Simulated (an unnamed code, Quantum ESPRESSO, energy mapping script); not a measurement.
**NiS: energy mapping under PBE+U (6 eV), QE, SSSP**

Wanted: the magnetic order of NiS, its couplings and an estimate of its ordering temperature, by PBE+U (6 eV), QE, SSSP.

Calculated with Quantum ESPRESSO 7.5; PBE with U = 6 eV on Ni d, ortho-atomic projectors; plane waves, U on orthogonalised atomic orbitals unless named otherwise, collinear spin, no spin–orbit coupling.

The database entry behind the starting cell differs from later determinations by our own check (about 0.4 % short), so it need not match the best structure at ambient conditions.

### 1. Starting point

The structure is hexagonal, space group P6_3/mmc (No. 194). Conventional cell: a = 3.425 Å, b = 3.425 Å, c = 5.340 Å, α = 90.00°, β = 90.00°, γ = 120.00°. Ni has 6 S at 2.39 Å and 2 Ni at 2.67 Å nearest. S has 6 Ni at 2.39 Å nearest. Farther neighbours and most contacts between anions are not listed.

The U corrects the self-interaction that lets semilocal functionals spread d and f electrons too far. Its value here is typed, not computed. These runs use Quantum ESPRESSO.

### 2. Parallel start in cell A (4 atoms)

The parallel order is the zero of energy for this cell and mesh.

The potential files are SSSP's for PBE; pw.x takes the functional from them.

The input, pw.in:

```
&control
  calculation = 'scf'
  prefix = 'pw'
  outdir = './tmp/'
  pseudo_dir = './pseudo/'
  verbosity = 'low'
/
&system
  ibrav = 0
  nat = 4
  ntyp = 2
  ecutwfc = 55
  ecutrho = 440
  nbnd = 38
  occupations = 'smearing'
  smearing = 'fd'
  degauss = 0.00367493
  nspin = 2
  starting_magnetization(1) = 0.1111
/
&electrons
  conv_thr = 1.0e-08
  electron_maxstep = 120
  mixing_beta = 0.3
  mixing_mode = 'plain'
/
ATOMIC_SPECIES
  Ni 58.6934 Ni.upf
  S 32.0600 S.upf
CELL_PARAMETERS angstrom
  3.42500000 0.00000000 0.00000000
  -1.71250000 2.96613701 0.00000000
  0.00000000 0.00000000 5.34000000
ATOMIC_POSITIONS crystal
  Ni 0.00000000 0.00000000 0.00000000
  Ni 0.00000000 0.00000000 0.50000000
  S 0.33333333 0.66666667 0.25000000
  S 0.66666667 0.33333333 0.75000000
K_POINTS automatic
  11 11 7 0 0 0
HUBBARD {ortho-atomic}
U Ni-3d 6
```

Run with:

```bash
$ OMP_NUM_THREADS=1 mpirun -n 4 pw.x -nk 4 -in pw.in > pw.out
```

The program printed:

```text
Program PWSCF v.7.5 starts
[...]
unit-cell volume          =     366.0915 (a.u.)^3
     number of atoms/cell      =            4
[...]
number of electrons       =        48.00
     number of Kohn-Sham states=           38
     kinetic-energy cutoff     =      55.0000  Ry
     charge density cutoff     =     440.0000  Ry
     scf convergence threshold =      1.0E-08
[...]
Exchange-correlation=  SLA  PW   PBX  PBC
[...]
Hubbard projectors: ortho-atomic
     Hubbard parameters of DFT+U (Dudarev formulation) in eV:
[...]
atomic species   magnetization
[...]
24 Sym. Ops., with inversion, found (12 have fractional translation)
[...]
number of k points=    64  Fermi-Dirac smearing, width (Ry)=  0.0037
[...]
Number of occupied Hubbard levels =   16.0000
     Atomic wfc used for Hubbard projectors are orthogonalized
[...]
iteration #  1     ecut=    55.00 Ry     beta= 0.30
[...]
Number of occupied Hubbard levels =    3.8701
     total energy              =    -705.77862702 Ry
     estimated scf accuracy    <      90.89559342 Ry
     total magnetization       =     1.48 Bohr mag/cell
     absolute magnetization    =     1.79 Bohr mag/cell
     iteration #  2     ecut=    55.00 Ry     beta= 0.30
[...]
total energy              =    -732.20713992 Ry
     estimated scf accuracy    <      33.60365198 Ry
     total magnetization       =     0.21 Bohr mag/cell
     absolute magnetization    =     0.23 Bohr mag/cell
     iteration #  3     ecut=    55.00 Ry     beta= 0.30
[...]
total energy              =    -733.12176161 Ry
     estimated scf accuracy    <       7.45516062 Ry
     total magnetization       =     0.40 Bohr mag/cell
     absolute magnetization    =     0.43 Bohr mag/cell
[...]
total energy              =    -734.42543203 Ry
     estimated scf accuracy    <       0.10113229 Ry
     total magnetization       =     2.88 Bohr mag/cell
     absolute magnetization    =     2.88 Bohr mag/cell
     iteration # 13     ecut=    55.00 Ry     beta= 0.30
[...]
total energy              =    -734.41735373 Ry
     estimated scf accuracy    <       0.19808071 Ry
     total magnetization       =     2.29 Bohr mag/cell
     absolute magnetization    =     2.30 Bohr mag/cell
     iteration # 14     ecut=    55.00 Ry     beta= 0.30
```

The job ended after 60 s (4 MPI ranks of Intel Xeon 6975P-C (Granite Rapids), shared host; peak memory 0.78 GiB).

The run was stopped unfinished when the time set aside for it ran out, so what it printed is not taken as a result.

### 3. Order 2: parallel, cell B of 8 atoms

A new cell needs its own zero of energy.

The input, pw.in:

```
&control
  calculation = 'scf'
  prefix = 'pw'
  outdir = './tmp/'
  pseudo_dir = './pseudo/'
  verbosity = 'low'
/
&system
  ibrav = 0
  nat = 8
  ntyp = 2
  ecutwfc = 55
  ecutrho = 440
  nbnd = 72
  occupations = 'smearing'
  smearing = 'fd'
  degauss = 0.00367493
  nspin = 2
  starting_magnetization(1) = 0.1111
/
&electrons
  conv_thr = 2.0e-08
  electron_maxstep = 120
  mixing_beta = 0.3
  mixing_mode = 'plain'
/
ATOMIC_SPECIES
  Ni 58.6934 Ni.upf
  S 32.0600 S.upf
CELL_PARAMETERS angstrom
  -3.42500000 0.00000000 0.00000000
  0.00000000 0.00000000 -5.34000000
  0.00000000 -5.93227402 0.00000000
ATOMIC_POSITIONS crystal
  Ni 0.50000000 0.00000000 0.50000000
  Ni 0.00000000 0.00000000 0.00000000
  Ni 0.50000000 0.50000000 0.50000000
  Ni 0.00000000 0.50000000 0.00000000
  S 0.50000000 0.75000000 0.16666667
  S 0.00000000 0.75000000 0.66666667
  S 0.00000000 0.25000000 0.33333333
  S 0.50000000 0.25000000 0.83333333
K_POINTS automatic
  10 7 6 0 0 0
HUBBARD {ortho-atomic}
U Ni-3d 6
```

The program printed:

```text
Program PWSCF v.7.5 starts
[...]
unit-cell volume          =     732.1830 (a.u.)^3
     number of atoms/cell      =            8
[...]
number of electrons       =        96.00
     number of Kohn-Sham states=           72
     kinetic-energy cutoff     =      55.0000  Ry
     charge density cutoff     =     440.0000  Ry
     scf convergence threshold =      2.0E-08
[...]
Exchange-correlation=  SLA  PW   PBX  PBC
[...]
Hubbard projectors: ortho-atomic
     Hubbard parameters of DFT+U (Dudarev formulation) in eV:
[...]
atomic species   magnetization
[...]
4 Sym. Ops., with inversion, found
[...]
number of k points=   132  Fermi-Dirac smearing, width (Ry)=  0.0037
[...]
Number of occupied Hubbard levels =   32.0000
     Atomic wfc used for Hubbard projectors are orthogonalized
[...]
iteration #  1     ecut=    55.00 Ry     beta= 0.30
```

Run time: 36 s. Hardware: 4 MPI ranks; peak memory 2.5 GiB.

The run was stopped unfinished when the time set aside for it ran out, so what it printed is not taken as a result.

### 4. From energies to couplings

Each energy difference is a sum of couplings weighted by the pairs that the order reverses. A few near shells are fitted to the differences by least squares. Energies are those extrapolated to zero occupation width, not the free energies F.

No pair of orders in one cell converged with its signs kept, so no coupling can be fitted.

### 5. Outcome

* couplings: not obtained

The runs did not converge or finish, so there are no energies to compare.

1 further run of the session is left out of this account and of its counts and ranges: runs hit by known faults of a program or its files, repeats, responses too ill-conditioned to give a U, cells squeezed past sense, harmless faults, or fits whose shells could not be counted again from the structure.

[Logs and program files are shortened in this print: banners, set-up blocks, solver, clock and traceback lines can be left out without a mark of their own.]

[Logs are printed without paths, hosts, clocks, repeated set-up lines and the standing remarks that a program may print on its own settings, such as how far it seeks lower states.]

[Hosts, paths, dates, database ids (printed as entryN), source tags and the programs' standing remarks are cut or masked in the printed files.]

[Where a cell is said to come from a database of computed structures, the database is the Materials Project.]
